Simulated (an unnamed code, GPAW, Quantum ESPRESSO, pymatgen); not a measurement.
# Which functional reproduces the cell of MnSi (Brownleeite)?

A determination of MnSi (Brownleeite) (doi:10.1017/S0885715600017504, 1991; from the Crystallography Open Database) has the symmetry P2_13 by its coordinates and, in the standard setting, a = 4.5559 Å; the temperature isn't stated. Of 2 other database entries left by a screen for date, conditions and known doubts (one for each paper, copies merged, outliers from papers on other subjects dropped), 2 agree within 0.3 % on the edges; their volumes differ by -0.5 to +0.1 %. An edge of 4.5598 Å at 298 K is reported in arxiv:cond-mat/0702460. The calculations give a static lattice, without the thermal and zero-point expansion that the measured cell holds, so a cell somewhat smaller than measured can be the better one. How near does each level of theory come, and at what cost?

Program: the unnamed code. Level of theory: plane-wave DFT, scalar-relativistic, without spin-orbit coupling; levels PBE, LDA, PBEsol, RPBE, r2SCAN and PBE-D4, program as each step says. Results are calculated unless marked as measured.

This is a report of a sequence of runs, with most program output left out.

### 1. The structure

It takes space group P2_13 (No. 198, cubic). Conventional cell: a = 4.556 Å, b = 4.556 Å, c = 4.556 Å, α = 90.00°, β = 90.00°, γ = 90.00°. Nearest to Mn lie 7 Si at 2.30 to 2.52 Å. Nearest to Si lie 7 Mn at 2.30 to 2.52 Å. Farther neighbours are not listed.

### 2. PBE, the base run

The work starts with PBE at the base settings of this series. The cutoff is 420 eV.

Input file input.yaml:

```yaml
crystal:
  lattice:
    - [4.5559, 0.0, 0.0]
    - [0.0, 4.5559, 0.0]
    - [0.0, 0.0, 4.5559]
  atoms:
    - { symbol: Mn, position: [0.1395, 0.1395, 0.1395], spin: 4.0 }
    - { symbol: Mn, position: [0.3605, 0.8605, 0.6395], spin: 4.0 }
    - { symbol: Mn, position: [0.6395, 0.3605, 0.8605], spin: 4.0 }
    - { symbol: Mn, position: [0.8605, 0.6395, 0.3605], spin: 4.0 }
    - { symbol: Si, position: [0.8474, 0.8474, 0.8474] }
    - { symbol: Si, position: [0.6526, 0.1526, 0.3474] }
    - { symbol: Si, position: [0.3474, 0.6526, 0.1526] }
    - { symbol: Si, position: [0.1526, 0.3474, 0.6526] }
magnetization:
  spin_polarized: true
kpoints:
  mp_grid: { grid: [7, 7, 7] }
scf:
  occupations: { method: fermi_dirac, width: 0.05 }
hamiltonian:
  xc: pbe
  pseudopotentials: { kind: paw, paw: { folder: soft_1 } }
relax:
  f_tol: 0.01
  max_steps: 60
  cell: { stress_tol: 0.02 }
output:
  forces: true
  stress: true
  write_density: true
  write_potential: true
  elf: true
  volumetric_format: npy
```

Launch:

```bash
> dft run input.yaml --threads 4 --pin off --max-ram 16384MiB --backend cpu --events-out ev --progress --plain --runs-dir out
```

The job ended after 46 s (4 threads of Arm Neoverse V1, shared host; peak memory 0.52 GiB; 2.9 min of CPU time).

Relaxation path:

```
step  energy less that of the first step (eV)  largest force component (eV/Å)  pressure (GPa)  volume (Å³)
   1                                   0.0000                          0.2419           -5.60        94.56
   2                                  -0.0613                          0.1187           -1.95        92.96
   3                                  -0.0742                          0.0076            0.21        92.17
   4                                  -0.0742                          0.0013            0.01        92.25
  5*                                  -0.0711                          0.0013            0.00        92.25
```

Relaxation steps marked * repeat the geometry before them on a plane-wave basis chosen anew for their cell, so energy and pressure can jump there.

Forces are held to the 12 operations that the run works with; a distortion that breaks them can't arise in this run.

```
conventional cell, symmetrised  before  after  change
                         a (Å)   4.556  4.518  -0.8 %
                         b (Å)   4.556  4.518  -0.8 %
                         c (Å)   4.556  4.518  -0.8 %
              volume (Å³/atom)   11.82  11.53  -2.4 %
```

The atoms that moved most (Å, as changes of fractional coordinates times the final cell):

```
atom      dx      dy      dz  length
 Mn2   0.014   0.014  -0.014   0.024
 Mn3  -0.014   0.014   0.014   0.024
 Mn4   0.014  -0.014   0.014   0.024
 Mn1  -0.014  -0.014  -0.014   0.024
 Si5  -0.010  -0.010  -0.010   0.017
 Si6   0.010   0.010  -0.010   0.017
 Si7  -0.010   0.010   0.010   0.017
 Si8   0.010  -0.010   0.010   0.017
```

Final coordinates:

```cif
data_structure
_symmetry_space_group_name_H-M 'P 1'
_symmetry_Int_Tables_number 1
_cell_length_a 4.5184
_cell_length_b 4.5184
_cell_length_c 4.5184
_cell_angle_alpha 90.000
_cell_angle_beta 90.000
_cell_angle_gamma 90.000
_cell_volume 92.25
loop_
_atom_site_label
_atom_site_type_symbol
_atom_site_fract_x
_atom_site_fract_y
_atom_site_fract_z
_atom_site_occupancy
Mn1 Mn 0.13645 0.13645 0.13645 1
Mn2 Mn 0.36355 0.86355 0.63645 1
Mn3 Mn 0.63645 0.36355 0.86355 1
Mn4 Mn 0.86355 0.63645 0.36355 1
Si5 Si 0.84517 0.84517 0.84517 1
Si6 Si 0.65483 0.15483 0.34517 1
Si7 Si 0.34517 0.65483 0.15483 1
Si8 Si 0.15483 0.34517 0.65483 1
```

Conventional cell: a = 4.5184 Å (-0.82 %); volume 11.531 Å³ an atom; total moment 3.92 μB a primitive cell.

PBE: volume error -2.4 %.

Spin density in the ac plane at fractional y = 0.136, with atoms of Mn and Si within 0.2 Å of it.

Ten even steps from '0' (0.0 e/Å³) to '9' (1.8 e/Å³), each cell a mean:
```
00000000000000
00000000000000
00000000000000
00000000000000
00000000000000
00000000000000
00000000000000
00000000000000
00000000000000
01100000000000
13310000000000
27931000000000
15731000000000
01210000000000
```
Columns run along a (4.5 Å), rows up along c (4.5 Å). Atoms in or near the plane, at fractional coordinates: Mn at (0.14, 0.14), Si at (0.65, 0.35).

Electrostatic potential energy in the ac plane at fractional y = 0.136, with atoms of Mn and Si within 0.2 Å of it. With pseudopotentials it is smooth inside the atoms' cores, unlike the true potential.

Ten even steps from '_' (-52 eV) to '@' (17 eV), each cell a mean:
```
%%####%%@@@@@@@@@@@@@@@@@@@@
@@@@@@@@@@@@@@@@@@@@@@@@@@@@
@@@@@@@@@@@@@@@@@@@@@@@@@@@@
@@@@%%@@@@@@@@@@@@@@@@@@@@@@
@@%%%%%%@@@@@@@@@@@@@@@@@@@@
@@@@%%@@@@@@@@@@@@@@@@@@@@@@
@@@@@@@@@@@@@@%%##**##%%@@@@
@@@@@@@@@@@@@@**==++==**@@@@
@@@@@@@@@@@@%%++**%%++++%%@@
##++++**%%@@%%++++##++++%%@@
==..__::**@@@@##++==++##%%%%
::______++@@@@@@%%##%%@@@@##
::____..++@@@@@@@@@@@@@@@@##
++::::==##@@@@@@@@@@@@@@@@%%
```
Columns run along a (4.5 Å; values clipped at the 3rd and 97th percentile), rows up along c (4.5 Å). Atoms in or near the plane, at fractional coordinates: Mn at (0.14, 0.14), Si at (0.65, 0.35).

### 3. LDA

LDA binds too strongly as a rule, so it should give a small cell.

input.yaml, as its differences from that of step 2:

```diff
@@ -21,4 +21,4 @@
 hamiltonian:
-  xc: pbe
-  pseudopotentials: { kind: paw, paw: { folder: soft_1 } }
+  xc: lda
+  pseudopotentials: { kind: paw, paw: { folder: soft_1 }, xc_functional: pbe }
 relax:
@@ -30,5 +30 @@
   stress: true
-  write_density: true
-  write_potential: true
-  elf: true
-  volumetric_format: npy
```

It took 67 s on 4 threads; peak memory 0.51 GiB.

The PAW files were generated with PBE; the program regenerates their frozen core and local potential for this functional.

Conventional cell: a = 4.4273 Å (-2.82 %); volume 10.847 Å³ an atom; total moment 2.35 μB a primitive cell.

LDA: volume error -8.2 %, against -2.4 % for PBE; the edges move by 2.02 % at most. The moment changes too, from 3.92 to 2.35 μB, and moment and volume are coupled.

### 4. PBEsol

PBEsol was built with lattice constants of solids in mind.

input.yaml, as its differences from that of step 3:

```diff
@@ -21,3 +21,3 @@
 hamiltonian:
-  xc: lda
+  xc: pbesol
   pseudopotentials: { kind: paw, paw: { folder: soft_1 }, xc_functional: pbe }
```

It took 59 s on 4 threads; peak memory 0.52 GiB.

Conventional cell: a = 4.4717 Å (-1.85 %); volume 11.177 Å³ an atom; total moment 3.65 μB a primitive cell.

PBEsol: volume error -5.4 %, against -2.4 % for PBE; the edges move by 1.03 % at most.

### 5. RPBE

RPBE strengthens the exchange enhancement, which loosens bonds further than PBE does.

input.yaml, as its differences from that of step 4:

```diff
@@ -21,4 +21,4 @@
 hamiltonian:
-  xc: pbesol
-  pseudopotentials: { kind: paw, paw: { folder: soft_1 }, xc_functional: pbe }
+  xc: rpbe
+  pseudopotentials: { kind: paw, paw: { folder: soft_1 } }
 relax:
```

Elapsed: 40 s, on 4 threads; peak memory 0.51 GiB.

Conventional cell: a = 4.5468 Å (-0.20 %); volume 11.750 Å³ an atom; total moment 3.99 μB a primitive cell.

RPBE: volume error -0.6 %, against -2.4 % for PBE; the edges move by 0.63 % at most.

### 6. r2SCAN

One rung up, r2SCAN tells covalent, metallic and weak bonds apart. The cutoff is 500 eV.

input.yaml, as its differences from that of step 5:

```diff
@@ -21,3 +21,3 @@
 hamiltonian:
-  xc: rpbe
+  xc: r2scan
   pseudopotentials: { kind: paw, paw: { folder: soft_1 } }
```

Run time: 98 s. Hardware: 4 threads; peak memory 0.72 GiB; 6.3 min of CPU time.

The PAW files were generated with PBE; the program regenerates their frozen core for this functional.

Conventional cell: a = 4.5604 Å (+0.10 %); volume 11.855 Å³ an atom; total moment 8.11 μB a primitive cell.

r2SCAN: volume error +0.3 %, against -2.4 % for PBE; the edges move by 0.93 % at most. The moment changes too, from 3.92 to 8.11 μB, and moment and volume are coupled.

### 7. PBEsol (QE, GBRV)

Another program, Quantum ESPRESSO, with other potentials tests how much of the PBEsol result belongs to the implementation.

Input file pw.in:

```
&control
  calculation = 'vc-relax'
  pseudo_dir = './'
  outdir = './tmp'
  disk_io = 'none'
  tstress = .true.
  tprnfor = .true.
  forc_conv_thr = 3.89e-04
  etot_conv_thr = 1.0e-4
  nstep = 60
/
&system
  ibrav = 0
  nat = 8
  ntyp = 2
  ecutwfc = 40
  ecutrho = 240
  occupations = 'smearing'
  smearing = 'fd'
  degauss = 0.00367
  nspin = 2
  starting_magnetization(1) = 0.60
/
&electrons
  conv_thr = 4.0e-08
  mixing_beta = 0.4
  electron_maxstep = 120
/
&ions
/
&cell
  press_conv_thr = 0.15
/
ATOMIC_SPECIES
  Mn 54.938 mn_pbesol_v1.5.uspp.F.UPF
  Si 28.085 si_pbesol_v1.uspp.F.UPF
CELL_PARAMETERS angstrom
  4.55590000 0.00000000 0.00000000
  0.00000000 4.55590000 0.00000000
  0.00000000 0.00000000 4.55590000
ATOMIC_POSITIONS crystal
  Mn 0.13950000 0.13950000 0.13950000
  Mn 0.36050000 0.86050000 0.63950000
  Mn 0.63950000 0.36050000 0.86050000
  Mn 0.86050000 0.63950000 0.36050000
  Si 0.84740000 0.84740000 0.84740000
  Si 0.65260000 0.15260000 0.34740000
  Si 0.34740000 0.65260000 0.15260000
  Si 0.15260000 0.34740000 0.65260000
K_POINTS automatic
  7 7 7 0 0 0
```

Launch:

```bash
> OMP_NUM_THREADS=1 mpirun -n 4 pw.x -nk 4 -in pw.in > pw.x.log
```

Conventional cell: a = 4.4709 Å (-1.87 %); volume 11.171 Å³ an atom; total moment 3.68 μB a primitive cell.

PBEsol (QE, GBRV): volume error -5.5 %, against -5.4 % for PBEsol; the edges move by 0.02 % at most.

### 8. PBE-D4

Semilocal functionals miss long-range dispersion, so an attractive term is added, which should shrink the cell. D4 scales its coefficients with the atomic charges, which D3 doesn't.

input.yaml, as its differences from that of step 6:

```diff
@@ -21,4 +21,5 @@
 hamiltonian:
-  xc: r2scan
+  xc: pbe
   pseudopotentials: { kind: paw, paw: { folder: soft_1 } }
+  dispersion: d4
 relax:
```

Launch:

```bash
> dft run input.yaml --threads 4 --pin off --max-ram 16384MiB --backend cpu --events-out ev --progress --plain --runs-dir out
```

Elapsed: 58 s, on 4 threads; peak memory 0.53 GiB.

Conventional cell: a = 4.4745 Å (-1.79 %); volume 11.198 Å³ an atom; total moment 3.81 μB a primitive cell.

PBE-D4: volume error -5.3 %, against -2.4 % for PBE; the edges move by 0.97 % at most.

### 9. All runs together

```
              run  Δa (%)  ΔV (%)  largest atom shift from the start (Å)  wall time
              PBE   -0.82    -2.4                                  0.024       46 s
              LDA   -2.82    -8.2                                  0.016       67 s
           PBEsol   -1.85    -5.4                                  0.019       59 s
             RPBE   -0.20    -0.6                                  0.026       40 s
           r2SCAN   +0.10    +0.3                                  0.017       98 s
PBEsol (QE, GBRV)   -1.87    -5.5                                  0.018          –
           PBE-D4   -1.79    -5.3                                  0.017       58 s
```

Shifts are changes of fractional coordinates times the final cell. The unnamed code times are on 4 threads of Arm Neoverse V1, shared host.

### 10. Outcome

```yaml
measured_volume: 11.820 Å³ an atom
range_over_the_levels_shown_base_settings: -8.2 to +0.3 %
a_r2scan: 4.5604 Å (measured 4.5559 Å)
```

**Reading.** Among the levels shown here at base settings, second runs of a level in another program or with other potentials apart, nearest the measured volume is r2SCAN (+0.3 %) and furthest LDA (-8.2 %). Thermal and zero-point motion add to the measured volume, from a few tenths of a percent in stiff or open networks to a few percent in soft salts, soft metals and crystals of the lightest elements, and a static lattice lacks it, so the fair target lies somewhat below the measured value, by an amount that wasn't calculated. The other entries differ from the reference by up to 0.5 % in volume. The order among levels that lie close together is therefore not settled, and convergence was looked at for the base level at most. Even PBE lies below the measured volume. Dispersion changes the volume by -2.8 points in PBE-D4. Pairwise terms ignore metallic screening; in a metal they tend to overbind, and a gain from them may be a cancelling of errors. PBEsol (QE, GBRV) lands -0.1 points from the PBEsol run in the unnamed code; its own cutoff and mesh weren't tested. All magnetic runs start ferromagnetic and no other order was tried. Where the real compound is an antiferromagnet or a paramagnet, as most 3d oxides, halides and chalcogenides are, the errors mix the functional with the wrong order and are no fair test of it. Among the unnamed-code levels shown, wall times run from 40 s (RPBE) to 98 s (r2SCAN); they depend on the number of relaxation steps and on a shared host as well as on the functional. The series held 19 more runs that this account leaves out, of which 7 used unsound settings on purpose and 1 other didn't finish. Further levels at base settings are among them, so «nearest», «furthest» and the ranges hold for the levels shown alone.

[Logs are printed without paths, hosts, clocks, repeated set-up lines and the standing remarks that a program may print on its own settings, such as how far it seeks lower states.]

[Hosts, paths, dates, database ids (printed as entryN), source tags and the programs' standing remarks are cut or masked in the printed files.]

[Quantum ESPRESSO's closing line is left out.]

[This study's Quantum ESPRESSO runs used version 7.5.]
